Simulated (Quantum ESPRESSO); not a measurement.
# ZrO2 (Fm-3m): a volume series of phonon spectra, part 4 of 8

Wanted: mode Grüneisen parameters of ZrO2 and a free-energy fit over volumes.

Quantum ESPRESSO 7.5; DFT PBE, scalar-relativistic, plane waves, GBRV ultrasoft pseudopotentials.

So far. Step 3 (Relaxation): After the last step pw.x solved the final cell once more on a basis chosen for it, which moves the energy without moving the atoms. Step 4 (Ground state at this cell): On a basis chosen for the relaxed cell the pressure is -0.033 GPa, small enough for phonons.

The database entry behind the starting cell differs from later determinations by our own check (about 0.5 % short), so it need not match the best structure at ambient conditions.

### Step 5. Born charges and dielectric tensor

In a polar crystal the Born charges and ε∞ give the long-range dipole term that a finite supercell misses. They are those of this k-mesh and were not tested on a denser one; where the gap is small they converge slowly, and the LO modes with them.

Input file ph.in:

```
phonons
&INPUTPH
  prefix = 'x'
  outdir = './tmp'
  fildyn = 'x.dyn'
  tr2_ph = 1.0d-18
  epsil  = .true.
/
0.000000000 0.000000000 0.000000000
```

Input file scf.in:

```
&CONTROL
  calculation = 'scf'
  prefix      = 'x'
  outdir      = './tmp'
  pseudo_dir  = './pseudo'
  tprnfor     = .true.
  tstress     = .true.
/
&SYSTEM
  ibrav       = 0
  nat         = 3
  ntyp        = 2
  ecutwfc     = 45.0
  ecutrho     = 270.0
  occupations = 'fixed'
  nbnd        = 14
/
&ELECTRONS
  conv_thr         = 1.0d-12
  mixing_beta      = 0.7
  electron_maxstep = 100
/
ATOMIC_SPECIES
 Zr     91.2240  Zr.upf
 O      15.9990  O.upf
CELL_PARAMETERS angstrom
     0.000000000    2.558260735    2.558260735
     2.558260735    0.000000000    2.558260735
     2.558260735    2.558260735    0.000000000
ATOMIC_POSITIONS crystal
 Zr     0.000000000   0.000000000   0.000000000
 O      0.250000000   0.250000000   0.250000000
 O      0.750000000   0.750000000   0.750000000
K_POINTS automatic
 8 8 8 0 0 0
```

Run with:

```sh
$ OMP_NUM_THREADS=1 mpirun -n 8 ph.x -nk 8 -in ph.in > ph.out
```

Log:

```text
[banner, memory and clock lines left out]
Program PHONON v.7.5

     ./tmp/x.save/

     IMPORTANT: XC functional enforced from input :
     Exchange-correlation= PBE
                           (   1   4   3   4   0   0   0)
     Any further DFT definition will be discarded
     Please, verify this is what you really want

     G-vector sticks info

     Check: negative core charge=   -0.000003

     negative rho (up, down):  6.591E-02 0.000E+00
     Reading collected, re-writing distributed wavefunctions in ./tmp/

     Number and degeneracy of irreps per q-point
       N         xq(1)         xq(2)         xq(3)   N irreps
       1   0.000000000   0.000000000   0.000000000       3
        3   3   3

     Calculation of q =    0.0000000   0.0000000   0.0000000

     phonons

     bravais-lattice index     =            0
     lattice parameter (alat)  =       6.8369  a.u.
     unit-cell volume          =     225.9753 (a.u.)^3
     number of atoms/cell      =            3
     number of atomic types    =            2
     kinetic-energy cut-off    =      45.0000  Ry
     charge density cut-off    =     270.0000  Ry
     convergence threshold     =      1.0E-18
     beta                      =       0.7000
     number of iterations used =            4
     Exchange-correlation= PBE
                           (   1   4   3   4   0   0   0)

     celldm(1)=    6.83689  celldm(2)=    0.00000  celldm(3)=    0.00000
     celldm(4)=    0.00000  celldm(5)=    0.00000  celldm(6)=    0.00000

     crystal axes: (cart. coord. in units of alat)
               a(1) = (  0.0000  0.7071  0.7071 )
               a(2) = (  0.7071  0.0000  0.7071 )
               a(3) = (  0.7071  0.7071  0.0000 )

     reciprocal axes: (cart. coord. in units 2 pi/alat)
               b(1) = ( -0.7071  0.7071  0.7071 )
               b(2) = (  0.7071 -0.7071  0.7071 )
               b(3) = (  0.7071  0.7071 -0.7071 )

     Atoms inside the unit cell:

     Cartesian axes

     site n.  atom      mass           positions (alat units)
        1  Zr     91.2240   tau(    1) = (    0.00000    0.00000    0.00000  )
        2  O      15.9990   tau(    2) = (    0.35355    0.35355    0.35355  )
        3  O      15.9990   tau(    3) = (    1.06066    1.06066    1.06066  )

     Computing dynamical matrix for
                    q = (   0.0000000   0.0000000   0.0000000 )

     49 Sym.Ops. (with q -> -q+G )

     G cutoff =  319.6843  (  16865 G-vectors)     FFT grid: ( 36, 36, 36)
     G cutoff =  213.1229  (   9257 G-vectors)  smooth grid: ( 30, 30, 30)
     number of k points=    29
                       cart. coord. in units 2pi/alat
        k(    1) = (   0.0000000   0.0000000   0.0000000), wk =   0.0039062
        k(    2) = (   0.0883883   0.0883883  -0.0883883), wk =   0.0312500
        k(    3) = (   0.1767767   0.1767767  -0.1767767), wk =   0.0312500
        k(    4) = (   0.2651650   0.2651650  -0.2651650), wk =   0.0312500
        k(    5) = (  -0.3535534  -0.3535534   0.3535534), wk =   0.0156250
        k(    6) = (   0.1767767   0.0000000   0.0000000), wk =   0.0234375
        k(    7) = (   0.2651650   0.0883883  -0.0883883), wk =   0.0937500
        k(    8) = (   0.3535534   0.1767767  -0.1767767), wk =   0.0937500
        k(    9) = (  -0.2651650  -0.4419417   0.4419417), wk =   0.0937500
        k(   10) = (  -0.1767767  -0.3535534   0.3535534), wk =   0.0937500
        k(   11) = (  -0.0883883  -0.2651650   0.2651650), wk =   0.0937500
        k(   12) = (   0.0000000  -0.1767767   0.1767767), wk =   0.0468750
        k(   13) = (   0.3535534   0.0000000   0.0000000), wk =   0.0234375
        k(   14) = (   0.4419417   0.0883883  -0.0883883), wk =   0.0937500
        k(   15) = (  -0.1767767  -0.5303301   0.5303301), wk =   0.0937500
        k(   16) = (  -0.0883883  -0.4419417   0.4419417), wk =   0.0937500
[...]
k(   22) = (   0.3535534   0.1767767   0.0000000), wk =   0.0937500
        k(   23) = (  -0.2651650  -0.4419417   0.6187184), wk =   0.1875000
        k(   24) = (  -0.1767767  -0.3535534   0.5303301), wk =   0.0937500
        k(   25) = (  -0.1767767  -0.5303301   0.7071068), wk =   0.0937500
        k(   26) = (  -0.0883883  -0.4419417   0.6187184), wk =   0.1875000
        k(   27) = (   0.0000000  -0.3535534   0.5303301), wk =   0.0937500
        k(   28) = (  -0.7071068   0.1767767  -0.0000000), wk =   0.0468750
        k(   29) = (  -0.7071068   0.3535534   0.0000000), wk =   0.0234375

     PseudoPot. # 1 for Zr read from file:
     ./pseudo/Zr.upf
     Pseudo is Ultrasoft + core correction, Zval = 12.0
     Using radial grid of  887 points,  6 beta functions with:
                l(1) =   0
                l(2) =   0
                l(3) =   1
                l(4) =   1
                l(5) =   2
                l(6) =   2
     Q(r) pseudized with  6 coefficients,  rinner =    1.200   1.200   1.200
                                                       1.200   1.200

     PseudoPot. # 2 for O  read from file:
     ./pseudo/O.upf
     Pseudo is Ultrasoft + core correction, Zval =  6.0
     Using radial grid of  737 points,  5 beta functions with:
                l(1) =   0
                l(2) =   0
                l(3) =   1
                l(4) =   1
                l(5) =   2
     Q(r) pseudized with  8 coefficients,  rinner =    0.900   0.900   0.900
                                                       0.900   0.900

     Mode symmetry, O_h (m-3m)  point group:

     Electric field:
     Dielectric constant
     Born effective charges as d Force / d E

     Atomic displacements:
     There are    3 irreducible representations

     Representation     1      3 modes -  To be done

     Representation     2      3 modes -  To be done

     Representation     3      3 modes -  To be done

     Alpha used in Ewald sum =   2.6000

     negative rho (up, down):  6.591E-02 0.000E+00

     Electric Fields Calculation

      thresh= 1.000E-02 alpha_mix =  0.700 |ddv_scf|^2 =  4.462E-08

      thresh= 2.112E-05 alpha_mix =  0.700 |ddv_scf|^2 =  2.381E-09

      thresh= 4.879E-06 alpha_mix =  0.700 |ddv_scf|^2 =  2.645E-10

      thresh= 1.626E-06 alpha_mix =  0.700 |ddv_scf|^2 =  9.394E-12

      thresh= 3.065E-07 alpha_mix =  0.700 |ddv_scf|^2 =  1.132E-13

      thresh= 3.364E-08 alpha_mix =  0.700 |ddv_scf|^2 =  7.536E-16

      thresh= 2.745E-09 alpha_mix =  0.700 |ddv_scf|^2 =  7.846E-17

      thresh= 8.858E-10 alpha_mix =  0.700 |ddv_scf|^2 =  2.937E-19

     End of electric fields calculation

          Dielectric constant in cartesian axis

          (       5.805970183      -0.000000000      -0.000000000 )
          (      -0.000000000       5.805970183       0.000000000 )
          (       0.000000000       0.000000000       5.805970183 )

          Effective charges (d Force / dE) in cartesian axis without acoustic sum rule applied (asr)

           atom    1  Zr    Mean Z*:        5.75287
      Ex  (        5.75287       -0.00000       -0.00000 )
      Ey  (       -0.00000        5.75287       -0.00000 )
      Ez  (       -0.00000        0.00000        5.75287 )
           atom    2  O     Mean Z*:       -2.87830
      Ex  (       -2.87830        0.00000        0.00000 )
      Ey  (        0.00000       -2.87830        0.00000 )
      Ez  (        0.00000        0.00000       -2.87830 )
           atom    3  O     Mean Z*:       -2.87830
      Ex  (       -2.87830        0.00000        0.00000 )
      Ey  (        0.00000       -2.87830        0.00000 )
      Ez  (        0.00000        0.00000       -2.87830 )

          Effective charges Sum: Mean:       -0.00374
             -0.00374        0.00000        0.00000
              0.00000       -0.00374        0.00000
              0.00000        0.00000       -0.00374

          Effective charges (d Force / dE) in cartesian axis with asr applied:
           atom    1  Zr    Mean Z*:        5.75412
      E*x (        5.75412       -0.00000       -0.00000 )
      E*y (       -0.00000        5.75412       -0.00000 )
      E*z (       -0.00000       -0.00000        5.75412 )
           atom    2  O     Mean Z*:       -2.87706
      E*x (       -2.87706        0.00000       -0.00000 )
      E*y (        0.00000       -2.87706        0.00000 )
      E*z (       -0.00000        0.00000       -2.87706 )
           atom    3  O     Mean Z*:       -2.87706
      E*x (       -2.87706       -0.00000        0.00000 )
      E*y (        0.00000       -2.87706        0.00000 )
      E*z (        0.00000        0.00000       -2.87706 )

     Representation #   1 modes #   1   2   3

     Self-consistent Calculation

      thresh= 1.000E-02 alpha_mix =  0.700 |ddv_scf|^2 =  1.397E-06

      thresh= 1.182E-04 alpha_mix =  0.700 |ddv_scf|^2 =  3.435E-08

      thresh= 1.853E-05 alpha_mix =  0.700 |ddv_scf|^2 =  2.261E-11

      thresh= 4.755E-07 alpha_mix =  0.700 |ddv_scf|^2 =  7.052E-13

      thresh= 8.398E-08 alpha_mix =  0.700 |ddv_scf|^2 =  1.790E-15

      thresh= 4.231E-09 alpha_mix =  0.700 |ddv_scf|^2 =  8.407E-17

      thresh= 9.169E-10 alpha_mix =  0.700 |ddv_scf|^2 =  3.927E-19

     End of self-consistent calculation

     Convergence has been achieved

     Representation #   2 modes #   4   5   6

     Self-consistent Calculation

      thresh= 1.000E-02 alpha_mix =  0.700 |ddv_scf|^2 =  6.442E-07

[...]
End of self-consistent calculation

     Convergence has been achieved

     Representation #   3 modes #   7   8   9

     Self-consistent Calculation

      thresh= 1.000E-02 alpha_mix =  0.700 |ddv_scf|^2 =  1.442E-06

      thresh= 1.201E-04 alpha_mix =  0.700 |ddv_scf|^2 =  8.725E-08

      thresh= 2.954E-05 alpha_mix =  0.700 |ddv_scf|^2 =  6.765E-10

      thresh= 2.601E-06 alpha_mix =  0.700 |ddv_scf|^2 =  2.976E-12

      thresh= 1.725E-07 alpha_mix =  0.700 |ddv_scf|^2 =  5.145E-14

      thresh= 2.268E-08 alpha_mix =  0.700 |ddv_scf|^2 =  1.411E-15

      thresh= 3.756E-09 alpha_mix =  0.700 |ddv_scf|^2 =  1.282E-17

      thresh= 3.581E-10 alpha_mix =  0.700 |ddv_scf|^2 =  6.473E-19

     End of self-consistent calculation

     Convergence has been achieved

     Number of q in the star =    1
     List of q in the star:
          1   0.000000000   0.000000000   0.000000000

          Dielectric constant in cartesian axis

          (       5.805970183      -0.000000000      -0.000000000 )
          (      -0.000000000       5.805970183       0.000000000 )
          (       0.000000000       0.000000000       5.805970183 )

          Effective charges (d Force / dE) in cartesian axis without acoustic sum rule applied (asr)

           atom    1  Zr    Mean Z*:        5.75287
      Ex  (        5.75287       -0.00000       -0.00000 )
      Ey  (       -0.00000        5.75287       -0.00000 )
      Ez  (       -0.00000        0.00000        5.75287 )
           atom    2  O     Mean Z*:       -2.87830
      Ex  (       -2.87830        0.00000        0.00000 )
      Ey  (        0.00000       -2.87830        0.00000 )
      Ez  (        0.00000        0.00000       -2.87830 )
           atom    3  O     Mean Z*:       -2.87830
      Ex  (       -2.87830        0.00000        0.00000 )
      Ey  (        0.00000       -2.87830        0.00000 )
      Ez  (        0.00000        0.00000       -2.87830 )

          Effective charges Sum: Mean:       -0.00374
             -0.00374        0.00000        0.00000
              0.00000       -0.00374        0.00000
              0.00000        0.00000       -0.00374

          Effective charges (d Force / dE) in cartesian axis with asr applied:
           atom    1  Zr    Mean Z*:        5.75412
      E*x (        5.75412       -0.00000       -0.00000 )
      E*y (       -0.00000        5.75412       -0.00000 )
      E*z (       -0.00000       -0.00000        5.75412 )
           atom    2  O     Mean Z*:       -2.87706
      E*x (       -2.87706        0.00000       -0.00000 )
      E*y (        0.00000       -2.87706        0.00000 )
      E*z (       -0.00000        0.00000       -2.87706 )
           atom    3  O     Mean Z*:       -2.87706
      E*x (       -2.87706       -0.00000        0.00000 )
      E*y (        0.00000       -2.87706        0.00000 )
      E*z (        0.00000        0.00000       -2.87706 )

     Diagonalizing the dynamical matrix

     q = (    0.000000000   0.000000000   0.000000000 )

 **************************************************************************
     freq (    1) =      -0.073420 [THz] =      -2.449016 [cm-1]
     freq (    2) =      -0.073420 [THz] =      -2.449016 [cm-1]
     freq (    3) =      -0.073420 [THz] =      -2.449016 [cm-1]
     freq (    4) =       6.556616 [THz] =     218.705173 [cm-1]
     freq (    5) =       6.556616 [THz] =     218.705173 [cm-1]
     freq (    6) =       6.556616 [THz] =     218.705173 [cm-1]
     freq (    7) =      16.480017 [THz] =     549.714195 [cm-1]
     freq (    8) =      16.480017 [THz] =     549.714195 [cm-1]
     freq (    9) =      16.480017 [THz] =     549.714195 [cm-1]
 **************************************************************************

     Mode symmetry, O_h (m-3m)  point group:

     freq (   1-   3) =         -2.4  [cm-1]   --> T_1u G_15  G_4- I
     freq (   4-   6) =        218.7  [cm-1]   --> T_1u G_15  G_4- I
     freq (   7-   9) =        549.7  [cm-1]   --> T_2g G_25' G_5+ R
```

The job ended after 47 s (8 MPI ranks of Arm Neoverse V2, shared host).

ε∞:

```
5.81 0.00 0.00
0.00 5.81 0.00
0.00 0.00 5.81
```

Born charge (rows field, columns displacement), before the sum rule (e), principal values of the symmetric part by kind of site:

```
atom  atoms with these values    low  middle   high   mean
 Zr1                        1   5.75    5.75   5.75   5.75
  O2                        2  -2.88   -2.88  -2.88  -2.88
```

In full for O2:

```
-2.88  0.00  0.00
 0.00 -2.88  0.00
 0.00  0.00 -2.88
```

The Born charges sum to zero within 0.0037 e; the rest is removed before use. Acoustic frequencies in this log differ from zero by the error of the sum rule, which ph.x does not impose.

(Continued in part 5 of 8.)

[Logs are printed without paths, hosts, clocks, repeated set-up lines and the standing remarks that a program may print on its own settings, such as how far it seeks lower states.]

[Hosts, paths, dates, database ids (printed as entryN), source tags and the programs' standing remarks are cut or masked in the printed files.]

[A step with changed settings may run another functional than the one named; its input shows which.]

[Of the runs on displaced cells, only some may be shown.]
